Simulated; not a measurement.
**AlN (F-43m): Fe_Al, q = −1**

Wanted: the geometry of Fe_Al at charge −1 in AlN (F-43m), and the states that it brings. We take a cell of 54 host atoms with 1 Al taken out and 1 Fe put in.

Calculated with an electronic-structure code; plane-wave PAW DFT, r2SCAN; relaxation and single points of a defect supercell at fixed charge in a uniform background.

**1. The starting structure**

The cell holds 54 atoms: 26 Al, 27 N and 1 Fe. Cell: a = 9.269 Å, b = 9.269 Å, c = 9.269 Å, α = 60.0°, β = 60.0°, γ = 60.0°. It derives from AlN (space group F-43m). Nearest the centre at fractional (0.333, 0.667, 0.667): Fe35 at 0.00 Å, N34 at 1.89 Å, N30 at 1.89 Å, N18 at 1.89 Å, N36 at 1.89 Å, Al23 at 3.09 Å, Al31 at 3.09 Å, Al5 at 3.09 Å. The cell carries charge −1.

Structure file:

```xyz
54
Lattice="0.0000 6.5542 6.5542 6.5542 0.0000 6.5542 6.5542 6.5542 0.0000" Properties=species:S:1:pos:R:3 pbc="T T T"
Al    0.0000    0.0000    0.0000
N     1.0924    1.0924    1.0924
Al    2.1847    2.1847    0.0000
N     3.2771    3.2771    1.0924
Al    4.3695    4.3695    0.0000
N     5.4618    5.4618    1.0924
Al    2.1847    0.0000    2.1847
N     3.2771    1.0924    3.2771
Al    4.3695    2.1847    2.1847
N     5.4618    3.2771    3.2771
Al    6.5542    4.3695    2.1847
N     7.6466    5.4618    3.2771
Al    4.3695    0.0000    4.3695
N     5.4618    1.0924    5.4618
Al    6.5542    2.1847    4.3695
N     7.6466    3.2771    5.4618
Al    8.7389    4.3695    4.3695
N     9.8313    5.4618    5.4618
Al    0.0000    2.1847    2.1847
N     1.0924    3.2771    3.2771
Al    2.1847    4.3695    2.1847
N     3.2771    5.4618    3.2771
Al    4.3695    6.5542    2.1847
N     5.4618    7.6466    3.2771
Al    2.1847    2.1847    4.3695
N     3.2771    3.2771    5.4618
Al    4.3695    4.3695    4.3695
N     5.4618    5.4618    5.4618
Al    6.5542    6.5542    4.3695
N     7.6466    7.6466    5.4618
Al    4.3695    2.1847    6.5542
N     5.4618    3.2771    7.6466
Al    6.5542    4.3695    6.5542
N     7.6466    5.4618    7.6466
Fe    8.7389    6.5542    6.5542
N     9.8313    7.6466    7.6466
Al    0.0000    4.3695    4.3695
N     1.0924    5.4618    5.4618
Al    2.1847    6.5542    4.3695
N     3.2771    7.6466    5.4618
Al    4.3695    8.7389    4.3695
N     5.4618    9.8313    5.4618
Al    2.1847    4.3695    6.5542
N     3.2771    5.4618    7.6466
Al    4.3695    6.5542    6.5542
N     5.4618    7.6466    7.6466
Al    6.5542    8.7389    6.5542
N     7.6466    9.8313    7.6466
Al    4.3695    4.3695    8.7389
N     5.4618    5.4618    9.8313
Al    6.5542    6.5542    8.7389
N     7.6466    7.6466    9.8313
Al    8.7389    8.7389    8.7389
N     9.8313    9.8313    9.8313
```

Screening for the image-charge correction: ε∞ = 4.64, ε0 = 8.51, computed on the host (DFPT, PBEsol, on the r2SCAN cell), and a cell off the functional's own equilibrium shifts the ionic part.

The cell's shortest repeat is 9.3 Å.

**2. Geometry, r2SCAN**

Random displacements of about 0.05 Å break the site symmetry at the start, so that the relaxation can reach a distorted minimum if there is one. Forces are taken at one point at (¼, ¼, ¼). The cell holds 1 electron more than the neutral one, with a uniform background that keeps it neutral on the whole.

File qm1.relax/input.yaml:

```yaml
crystal:
  lattice:
    - [0.0, 6.55418986, 6.55418986]
    - [6.55418986, 0.0, 6.55418986]
    - [6.55418986, 6.55418986, 0.0]
  atoms:
    - { symbol: Al, position: [0.0, 0.0, 0.0] }
    - { symbol: "N", position: [0.08333333, 0.08333333, 0.08333333] }
    - { symbol: Al, position: [0.0, 0.0, 0.33333333] }
    - { symbol: "N", position: [0.08333333, 0.08333333, 0.41666667] }
    - { symbol: Al, position: [0.0, 0.0, 0.66666667] }
    - { symbol: "N", position: [0.08333333, 0.08333333, 0.75] }
    - { symbol: Al, position: [0.0, 0.33333333, 0.0] }
    - { symbol: "N", position: [0.08333333, 0.41666667, 0.08333333] }
    - { symbol: Al, position: [0.0, 0.33333333, 0.33333333] }
    - { symbol: "N", position: [0.08333333, 0.41666667, 0.41666667] }
    - { symbol: Al, position: [0.0, 0.33333333, 0.66666667] }
    - { symbol: "N", position: [0.08333333, 0.41666667, 0.75] }
    - { symbol: Al, position: [0.0, 0.66666667, 0.0] }
    - { symbol: "N", position: [0.08333333, 0.75, 0.08333333] }
    - { symbol: Al, position: [0.0, 0.66666667, 0.33333333] }
    - { symbol: "N", position: [0.08333333, 0.75, 0.41666667] }
    - { symbol: Al, position: [0.0, 0.66666667, 0.66666667] }
    - { symbol: "N", position: [0.08333333, 0.75, 0.75] }
    - { symbol: Al, position: [0.33333333, 0.0, 0.0] }
    - { symbol: "N", position: [0.41666667, 0.08333333, 0.08333333] }
    - { symbol: Al, position: [0.33333333, 0.0, 0.33333333] }
    - { symbol: "N", position: [0.41666667, 0.08333333, 0.41666667] }
    - { symbol: Al, position: [0.33333333, 0.0, 0.66666667] }
    - { symbol: "N", position: [0.41666667, 0.08333333, 0.75] }
    - { symbol: Al, position: [0.33333333, 0.33333333, 0.0] }
    - { symbol: "N", position: [0.41666667, 0.41666667, 0.08333333] }
    - { symbol: Al, position: [0.33333333, 0.33333333, 0.33333333] }
    - { symbol: "N", position: [0.41666667, 0.41666667, 0.41666667] }
    - { symbol: Al, position: [0.33333333, 0.33333333, 0.66666667] }
    - { symbol: "N", position: [0.41666667, 0.41666667, 0.75] }
    - { symbol: Al, position: [0.33333333, 0.66666667, 0.0] }
    - { symbol: "N", position: [0.41666667, 0.75, 0.08333333] }
    - { symbol: Al, position: [0.33333333, 0.66666667, 0.33333333] }
    - { symbol: "N", position: [0.41666667, 0.75, 0.41666667] }
    - { symbol: Fe, position: [0.33333333, 0.66666667, 0.66666667] }
    - { symbol: "N", position: [0.41666667, 0.75, 0.75] }
    - { symbol: Al, position: [0.66666667, 0.0, 0.0] }
    - { symbol: "N", position: [0.75, 0.08333333, 0.08333333] }
    - { symbol: Al, position: [0.66666667, 0.0, 0.33333333] }
    - { symbol: "N", position: [0.75, 0.08333333, 0.41666667] }
    - { symbol: Al, position: [0.66666667, 0.0, 0.66666667] }
    - { symbol: "N", position: [0.75, 0.08333333, 0.75] }
    - { symbol: Al, position: [0.66666667, 0.33333333, 0.0] }
    - { symbol: "N", position: [0.75, 0.41666667, 0.08333333] }
    - { symbol: Al, position: [0.66666667, 0.33333333, 0.33333333] }
    - { symbol: "N", position: [0.75, 0.41666667, 0.41666667] }
    - { symbol: Al, position: [0.66666667, 0.33333333, 0.66666667] }
    - { symbol: "N", position: [0.75, 0.41666667, 0.75] }
    - { symbol: Al, position: [0.66666667, 0.66666667, 0.0] }
    - { symbol: "N", position: [0.75, 0.75, 0.08333333] }
    - { symbol: Al, position: [0.66666667, 0.66666667, 0.33333333] }
    - { symbol: "N", position: [0.75, 0.75, 0.41666667] }
    - { symbol: Al, position: [0.66666667, 0.66666667, 0.66666667] }
    - { symbol: "N", position: [0.75, 0.75, 0.75] }
  host:
    repeats: [3, 3, 3]
    atoms:
      - { symbol: Al, position: [0.0, 0.0, 0.0] }
      - { symbol: "N", position: [0.25, 0.25, 0.25] }
total_charge: -1
basis:
  ecutwfc: 500
  xc_grid: 2
hamiltonian:
  xc: r2scan
  pseudopotentials: { kind: paw, paw: { folder: soft_1 } }
kpoints:
  mp_grid: { grid: [1, 1, 1], shift: [0.25, 0.25, 0.25] }
scf:
  occupations: { method: fixed }
  max_iter: 100
output:
  forces: true
  charged_corrections:
    epsilon: 4.64
    static_epsilon: 8.51
    defect_position: [0.333333, 0.666667, 0.666667]
relax:
  f_tol: 0.02
  max_steps: 80
  random_displacement: { amplitude: 0.05, seed: 7955 }
checkpoint:
  write: "../qm1.relax.run"
  compress: false
  write_wavefunctions: true
  write_every: 100000
```

On the command line:

```
> dft run input.yaml --threads 4 --pin off --max-ram 7536MiB --backend cpu --events-out ev --progress --plain --runs-dir out
```

Numbers of over 12 decimals in the logs are rounded to 6 here.

Log:

```text
[... repeated set-up lines and file paths are left out, and long positions are rounded to six places ...]
Engine: dft, aarch64-unknown-linux-gnu
Pseudopotentials: kind: paw
Pseudopotential: Al, paw, valence charge 3, recommended cutoff 500 eV (meta_gga), soft_1/Al.paw
Pseudopotential: N, paw, valence charge 5, recommended cutoff 500 eV (meta_gga), soft_1/N.paw
Pseudopotential: Fe, paw, valence charge 16, recommended cutoff 500 eV (meta_gga), soft_1/Fe.paw
Functional definition: r2SCAN
  parameter k0 = 0.174
  parameter k1 = 0.065
  parameter a1 = 4.9479
  exchange = r2scan_x(k0 = k0, k1 = k1, a1 = a1)
  correlation = r2scan_c
Crystal: 54 atoms, lattice volume = 563.102 Å³
Basis set: ecut = 500 eV, 14331 PW (Γ), exchange–correlation on 144×144×144 points (8 copies of the dense FFT grid, shifted against one another)
Bands: 169, of which v1, the nominal top of the filled ones, is band 115 counted from 1 (114 counted from 0)
Symmetry: 1 space group operations
k-points: 1
Non-local potential: Al, projectors of the file, l = 0: 2, l = 1: 2, l = 2: 1
Non-local potential: N, projectors of the file, l = 0: 2, l = 1: 2, l = 2: 1
Non-local potential: Fe, projectors of the file, l = 0: 3, l = 1: 2, l = 2: 3, l = 3: 1
PAW form: soft (Blöchl's): semilocal exchange-correlation on the pseudo side does not see the compensation charge
PAW frozen core: Al, regenerated for the run's functional (the file was generated under x = pbe(κ = 0.804, μ = 0.219515), c = pbe(β = 0.066725))
PAW frozen core: N, regenerated for the run's functional (the file was generated under x = pbe(κ = 0.804, μ = 0.219515), c = pbe(β = 0.066725))
PAW frozen core: Fe, regenerated for the run's functional (the file was generated under x = pbe(κ = 0.804, μ = 0.219515), c = pbe(β = 0.066725))
PAW one-centre angular grid: Al, 302 points (default); XC on 160 Gauss nodes
PAW one-centre angular grid: N, 302 points (default); XC on 160 Gauss nodes
PAW one-centre angular grid: Fe, 590 points (default); XC on 160 Gauss nodes
Initial density: superposition of atomic densities (chi_scale 0.1, normalization cell, long waves kept (reshape's long-wave potential 0.24 eV rms))
Initial wavefunctions: pseudopotential atomic-orbital guess
Functional: x = r2scan, c = r2scan; τ floored in thin density (d = 2e-4 eV/Å³)
SCF iter   1: F=—  HF=-29024.296271 eV  |F-HF|=—  |Δ(HF+E_count)|=         —  Δρ=1.55e-1  dr2=1.70e2  dr2_τ=1.35e1  ethr=3.10e-3  ⟨swp⟩=4.0  Hψ=525  notcnv=0  defer=52
preconditioner: auto → Resta (q_TF=auto, 2.350 Å⁻¹)  ε∞=3.5  [insulator: Δε(μ)=0.058 eV  Ē_g=14.800 eV  n_scr=136 (ndim 8)  ℏωp=23.3 eV  f_vac=0.000  ε∞_Penn≈3.5]
SCF iter   2: F=—  HF=-29021.829598 eV  |F-HF|=—  |Δ(HF+E_count)|=    2.47e0  Δρ=2.22e-1  dr2=3.64e2  dr2_τ=6.45e0  ethr=3.10e-3  ⟨swp⟩=4.0  Hψ=418  notcnv=0  defer=50  recentre
SCF iter   3: F=—  HF=-29004.373293 eV  |F-HF|=—  |Δ(HF+E_count)|=    1.75e1  Δρ=1.21e-1  dr2=1.08e2  dr2_τ=1.60e0  ethr=3.10e-3  ⟨swp⟩=3.0  Hψ=414  notcnv=0  defer=52
SCF iter   4: F=—  HF=-28993.783990 eV  |F-HF|=—  |Δ(HF+E_count)|=    1.06e1  Δρ=3.84e-2  dr2=7.82e0  dr2_τ=3.98e-1  ethr=3.10e-3  ⟨swp⟩=3.0  Hψ=303  notcnv=0  defer=51
SCF iter   5: F=—  HF=-28993.442986 eV  |F-HF|=—  |Δ(HF+E_count)|=   3.41e-1  Δρ=2.74e-2  dr2=2.67e0  dr2_τ=1.62e-1  ethr=3.10e-3  ⟨swp⟩=2.0  Hψ=182  notcnv=0  defer=52
SCF iter   6: F=—  HF=-28993.605887 eV  |F-HF|=—  |Δ(HF+E_count)|=   1.63e-1  Δρ=1.22e-2  dr2=4.65e-1  dr2_τ=7.93e-2  ethr=1.16e-3  ⟨swp⟩=3.0  Hψ=300  notcnv=0  defer=51
SCF iter   7: F=—  HF=-28993.575116 eV  |F-HF|=—  |Δ(HF+E_count)|=   3.08e-2  Δρ=6.64e-3  dr2=2.29e-1  dr2_τ=8.42e-3  ethr=2.02e-4  ⟨swp⟩=2.0  Hψ=182  notcnv=0  defer=52
SCF iter   8: F=—  HF=-28993.569239 eV  |F-HF|=—  |Δ(HF+E_count)|=   5.88e-3  Δρ=2.79e-3  dr2=3.55e-2  dr2_τ=1.50e-3  ethr=9.98e-5  ⟨swp⟩=2.0  Hψ=170  notcnv=0  defer=52
SCF iter   9: F=—  HF=-28993.566263 eV  |F-HF|=—  |Δ(HF+E_count)|=   2.98e-3  Δρ=1.41e-3  dr2=7.47e-3  dr2_τ=2.54e-4  ethr=1.54e-5  ⟨swp⟩=3.0  Hψ=172  notcnv=0  defer=52
SCF iter  10: F=—  HF=-28993.565842 eV  |F-HF|=—  |Δ(HF+E_count)|=   4.21e-4  Δρ=6.37e-4  dr2=1.17e-3  dr2_τ=3.92e-5  ethr=3.25e-6  ⟨swp⟩=2.0  Hψ=182  notcnv=0  defer=52
SCF iter  11: F=—  HF=-28993.565920 eV  |F-HF|=—  |Δ(HF+E_count)|=   7.85e-5  Δρ=3.17e-4  dr2=3.64e-4  dr2_τ=3.61e-5  ethr=5.10e-7  ⟨swp⟩=2.0  Hψ=238  notcnv=0  defer=52
SCF iter  12: F=—  HF=-28993.565878 eV  |F-HF|=—  |Δ(HF+E_count)|=   4.22e-5  Δρ=1.58e-4  dr2=4.41e-5  dr2_τ=3.72e-6  ethr=1.58e-7  ⟨swp⟩=2.0  Hψ=210  notcnv=0  defer=52
SCF iter  13: F=—  HF=-28993.565886 eV  |F-HF|=—  |Δ(HF+E_count)|=   8.11e-6  Δρ=1.01e-4  dr2=3.14e-5  dr2_τ=1.51e-6  ethr=1.92e-8  ⟨swp⟩=2.0  Hψ=236  notcnv=0  defer=52
SCF iter  14: F=—  HF=-28993.565894 eV  |F-HF|=—  |Δ(HF+E_count)|=   7.54e-6  Δρ=1.03e-4  dr2=3.52e-5  dr2_τ=1.27e-6  ethr=1.36e-8  ⟨swp⟩=2.0  Hψ=236  notcnv=0  defer=52
SCF iter  15: F=—  HF=-28993.565897 eV  |F-HF|=—  |Δ(HF+E_count)|=   3.62e-6  Δρ=5.10e-5  dr2=1.28e-5  dr2_τ=3.36e-7  ethr=1.36e-8  ⟨swp⟩=2.0  Hψ=236  notcnv=0  defer=52
SCF iter  16: F=-28993.565896 eV  HF=-28993.565897 eV  |F-HF|=3.13e-7  |Δ(HF+E_count)|=   5.40e-7  Δρ=2.03e-5  dr2=9.71e-7  dr2_τ=4.02e-8  ethr=4.35e-9  ⟨swp⟩=4.0  Hψ=406  notcnv=0
SCF 1 converged in 16 iterations: F = -28993.565896 eV  dr2 = 9.71e-7
  greatest PAW one-centre occupation: 1.001 electrons in one spin orbital (limit 2), on the Fe atom at site 34 (counted from 0), in its partial waves of l = 1
relax step   1: F+E_penalty+E_count = -28993.56589646 eV  Δ(F+E_penalty+E_count) = +0.000e0 eV  max|allowed force component| = 2.162e0 eV/Å  Δτ_max = 0.0000 Å  (16 SCF iters, dr2 threshold 1.00e-5 eV, accepted)
[... the SCF cycles and remarks between the steps are left out from here to the last step ...]
relax step   2: F+E_penalty+E_count = -28994.80570153 eV  Δ(F+E_penalty+E_count) = -1.240e0 eV  max|allowed force component| = 1.174e0 eV/Å  Δτ_max = 0.0776 Å  (8 SCF iters, dr2 threshold 1.00e-4 eV, accepted)
relax step   3: F+E_penalty+E_count = -28995.19446205 eV  Δ(F+E_penalty+E_count) = -3.888e-1 eV  max|allowed force component| = 1.345e0 eV/Å  Δτ_max = 0.2000 Å  (10 SCF iters, dr2 threshold 8.62e-5 eV, accepted)
relax step   4: F+E_penalty+E_count = -28995.35863081 eV  Δ(F+E_penalty+E_count) = -1.642e-1 eV  max|allowed force component| = 3.612e-1 eV/Å  Δτ_max = 0.1470 Å  (9 SCF iters, dr2 threshold 1.00e-4 eV, accepted)
relax step   5: F+E_penalty+E_count = -28995.37272446 eV  Δ(F+E_penalty+E_count) = -1.409e-2 eV  max|allowed force component| = 1.375e-1 eV/Å  Δτ_max = 0.0264 Å  (7 SCF iters, dr2 threshold 9.40e-6 eV, accepted)
relax step   6: F+E_penalty+E_count = -28995.37538189 eV  Δ(F+E_penalty+E_count) = -2.657e-3 eV  max|allowed force component| = 1.007e-1 eV/Å  Δτ_max = 0.0290 Å  (8 SCF iters, dr2 threshold 1.36e-6 eV, accepted)
relax step   7: F+E_penalty+E_count = -28995.37771278 eV  Δ(F+E_penalty+E_count) = -2.331e-3 eV  max|allowed force component| = 3.390e-2 eV/Å  Δτ_max = 0.0068 Å  (8 SCF iters, dr2 threshold 1.47e-6 eV, accepted)
SCF iter   1: F=—  HF=-28995.378132 eV  |F-HF|=—  |Δ(HF+E_count)|=         —  Δρ=2.55e-4  dr2=2.06e-4  dr2_τ=6.02e-4  ethr=1.53e-6  ⟨swp⟩=4.0  Hψ=326  notcnv=0  defer=52
SCF iter   2: F=—  HF=-28995.378213 eV  |F-HF|=—  |Δ(HF+E_count)|=   8.14e-5  Δρ=1.95e-4  dr2=1.74e-4  dr2_τ=6.55e-6  ethr=8.97e-8  ⟨swp⟩=2.0  Hψ=294  notcnv=0  defer=48
SCF iter   3: F=—  HF=-28995.378226 eV  |F-HF|=—  |Δ(HF+E_count)|=   1.24e-5  Δρ=2.03e-4  dr2=2.15e-4  dr2_τ=4.89e-6  ethr=7.57e-8  ⟨swp⟩=2.0  Hψ=238  notcnv=0  defer=48
SCF iter   4: F=—  HF=-28995.378209 eV  |F-HF|=—  |Δ(HF+E_count)|=   1.64e-5  Δρ=4.13e-5  dr2=4.31e-6  dr2_τ=5.27e-7  ethr=7.57e-8  ⟨swp⟩=2.0  Hψ=238  notcnv=0  defer=48
SCF iter   5: F=—  HF=-28995.377940 eV  |F-HF|=—  |Δ(HF+E_count)|=   2.69e-4  Δρ=2.31e-5  dr2=9.37e-7  dr2_τ=5.34e-8  ethr=1.87e-9  ⟨swp⟩=2.0  Hψ=236  notcnv=0  defer=48
SCF iter   6: F=—  HF=-28995.377941 eV  |F-HF|=—  |Δ(HF+E_count)|=   7.45e-7  Δρ=1.22e-5  dr2=2.60e-7  dr2_τ=2.18e-8  ethr=4.07e-10  ⟨swp⟩=2.0  Hψ=236  notcnv=0  defer=48
SCF iter   7: F=—  HF=-28995.377941 eV  |F-HF|=—  |Δ(HF+E_count)|=   2.93e-7  Δρ=6.56e-6  dr2=1.08e-7  dr2_τ=1.06e-8  ethr=4.35e-11  ⟨swp⟩=4.0  Hψ=518  notcnv=0
SCF iter   8: F=-28995.377941 eV  HF=-28995.377941 eV  |F-HF|=1.25e-8  |Δ(HF+E_count)|=   3.96e-8  Δρ=3.05e-6  dr2=2.69e-8  dr2_τ=2.59e-9  ethr=4.35e-11  ⟨swp⟩=4.0  Hψ=450  notcnv=0
SCF 8 converged in 8 iterations: F = -28995.377941 eV  dr2 = 2.69e-8
relax step   8: F+E_penalty+E_count = -28995.37794111 eV  Δ(F+E_penalty+E_count) = -2.283e-4 eV  max|allowed force component| = 8.987e-3 eV/Å  Δτ_max = 0.0036 Å  (8 SCF iters, accepted)
NSCF: frozen V_eff on 1 k-points
the band table was solved once a step of the walk had ended and its energy, with any forces and stress, was formed, with the checks that follow a solve (943 applications of the Hamiltonian). They found nothing against the state; [...]
iter 1 solved again at ethr=1.17e-11 eV; its pass at ethr=3.10e-3 eV (dr2=2.69e-8 eV) is discarded
SCF iter   1: F=—  HF=-28995.377941 eV  |F-HF|=—  |Δ(HF+E_count)|=         —  Δρ=3.05e-6  dr2=2.68e-8  dr2_τ=2.58e-9  ethr=1.17e-11  ⟨swp⟩=1.0  Hψ=472  notcnv=0
SCF iter   2: F=-28995.377941 eV  HF=-28995.377941 eV  |F-HF|=5.46e-10  |Δ(HF+E_count)|=  8.69e-10  Δρ=1.94e-6  dr2=8.18e-9  dr2_τ=7.75e-10  ethr=1.17e-11  ⟨swp⟩=3.0  Hψ=403  notcnv=0
SCF 9 converged in 2 iterations: F = -28995.377941 eV  dr2 = 8.18e-9
NSCF: frozen V_eff on 1 k-points
the band table was solved once a step of the walk had ended and its energy, with any forces and stress, was formed, with the checks that follow a solve (662 applications of the Hamiltonian). They found nothing against the state; [...]
SCF converged after 2 iterations
Free energy (F): -28995.377941 eV
Harris-Foulkes:  -28995.377941 eV  (|F-HF|=5.46e-10)
Internal energy: -28995.377941 eV  (E = F + TS)
E sigma→0 (E₀):  -28995.377941 eV
Fermi energy:    10.051930 eV
--- Per-component energies (eV) ---
  E_band       = -26.200391
  E_kinetic    = 4583.392879
  E_local      = -9757.955658  (includes V_loc(G=0)·N_el)
  E_nonlocal   = 1466.308910
  E_hartree    = 3914.164799
  E_xc         = -2676.351368
  E_vxc        = -3315.469032  (∫ρ·V_xc dr)
  E_paw        = -17256.270150  (= ΣΔE_a)
  E_vpaw       = -1010.480976  (= ΣTr[D̂ρ^β])
  E_aug_tail   = -0.001320  (compensation charges beyond the density's cutoff)
  E_vtau       = 179.679295  (kinetic-family band-sum trace: ∫τ·v_τ [+ j·A + Jᵃ·Aᵃ] dr)
  E_ewald      = -9266.015499
  E_core_change = -2.650534  (= ΣΔE_core)
  E_smearing   = -0.000000  (= −TS)
  E_closure    = 0.000000  (closes the sum)
  E_deformation_potential = -17.331051  (in the stress; not in F)
  Σ components = -28995.377941   (vs F -28995.377941, Δ=0.00e0)
--- Forces (eV/Å), atoms counted from 1 ---
  atom   1  Al     0.00261944     0.00058112    -0.00025097
  atom   2  N     -0.00016922    -0.00133277    -0.00243769
  [... 2 atoms left out ...]
  atom   5  Al     0.00010681    -0.00095984    -0.00004711
  [... 7 atoms left out ...]
  atom  13  Al     0.00028125    -0.00061051     0.00058083
  [... 4 atoms left out ...]
  atom  18  N     -0.00065436    -0.00456647    -0.00343406
  [... 4 atoms left out ...]
  atom  23  Al     0.00303567     0.00253446     0.00555974
  [... 6 atoms left out ...]
  atom  30  N     -0.00372350    -0.00085240    -0.00361448
  atom  31  Al     0.00279734     0.00122049     0.00404731
  [... 2 atoms left out ...]
  atom  34  N     -0.00210238    -0.00198800    -0.00408005
  atom  35  Fe    -0.00044133    -0.00148277     0.00821406
  atom  36  N     -0.00211095    -0.00137342    -0.00429872
  [... 16 atoms left out ...]
  atom  53  Al     0.00247676     0.00010850     0.00577282
  [... 1 atom left out ...]
  max |Σ_I F_I| component: 4.45e-2 eV/Å
--- Charged-cell corrections in eV (Makov–Payne, q = -1.000 e, ε = 8.510) ---
  F (periodic)     = -28995.377941  (uncorrected; the corrections below are reported, never added to it)
  E_corr1          = +0.295917  (monopole, q²α_M/2εL)
  F Makov-Payne    = -28995.082024  (F + E_corr1; no measured alignment; for a localised charge, not one spread in a band: unchecked)
  no potential alignment in this run, which stands beside a crystal: run the host's input off dft write-host-input, and read the two finished runs by dft place-levels (neither reads a slab, a wire or a sheet, whose cell leaves a vacuum)
--- Band table (eV) ---
  k-point 0: bands = ["-79.9176", "-44.7383", "-44.7381", "-44.6737", [... 161 left out ...] "18.0580", "18.0918", "18.0923", "18.5040"]
--- Relaxed structure (8 steps of the walk, 8 accepted, 0 SCFs on fresh bases) ---
  F+E_penalty+E_count = -28995.37794111 eV   max|allowed force component| = 8.987e-3 eV/Å
  atoms:
    - { symbol: Al, position: [-1.604345395119183e-5, -0.001242, -0.001529] }
    - { symbol: N, position: [0.083217, 0.082604, 0.082299] }
    [... 2 atoms left out ...]
    - { symbol: Al, position: [0.001755, -0.004013, 0.665439] }
    [... 7 atoms left out ...]
    - { symbol: Al, position: [0.001755, 0.665715, -0.004287] }
    [... 4 atoms left out ...]
    - { symbol: N, position: [0.075858, 0.750174, 0.749910] }
    [... 4 atoms left out ...]
    - { symbol: Al, position: [0.333281, 0.001477, 0.665775] }
    [... 6 atoms left out ...]
    - { symbol: N, position: [0.417412, 0.408594, 0.749917] }
    - { symbol: Al, position: [0.333295, 0.666051, 0.001197] }
    [... 2 atoms left out ...]
    - { symbol: N, position: [0.417445, 0.750215, 0.408273] }
    - { symbol: Fe, position: [0.340715, 0.673447, 0.673224] }
    - { symbol: N, position: [0.423810, 0.756566, 0.756262] }
    [... 16 atoms left out ...]
    - { symbol: Al, position: [0.668735, 0.666031, 0.665784] }
    [... 1 atom left out ...]
```

Wall time 79 s (4 threads of Arm Neoverse V2, shared host); peak memory 1.2 GiB; 5.1 min of CPU time.

(Continued in part 2 of 2.)

[Logs are printed without paths, hosts, clocks, repeated set-up lines and the standing remarks that a program may print on its own settings, such as how far it seeks lower states.]

[Hosts, paths, dates, database ids (printed as entryN), source tags and the programs' standing remarks are cut or masked in the printed files.]

[A defect's name tells the site on which it was built; relaxed atoms can leave that site.]

[For some hosts the program warned that the k-mesh of the response run may be too coarse for force constants and the static dielectric constant; such warnings are not shown here.]
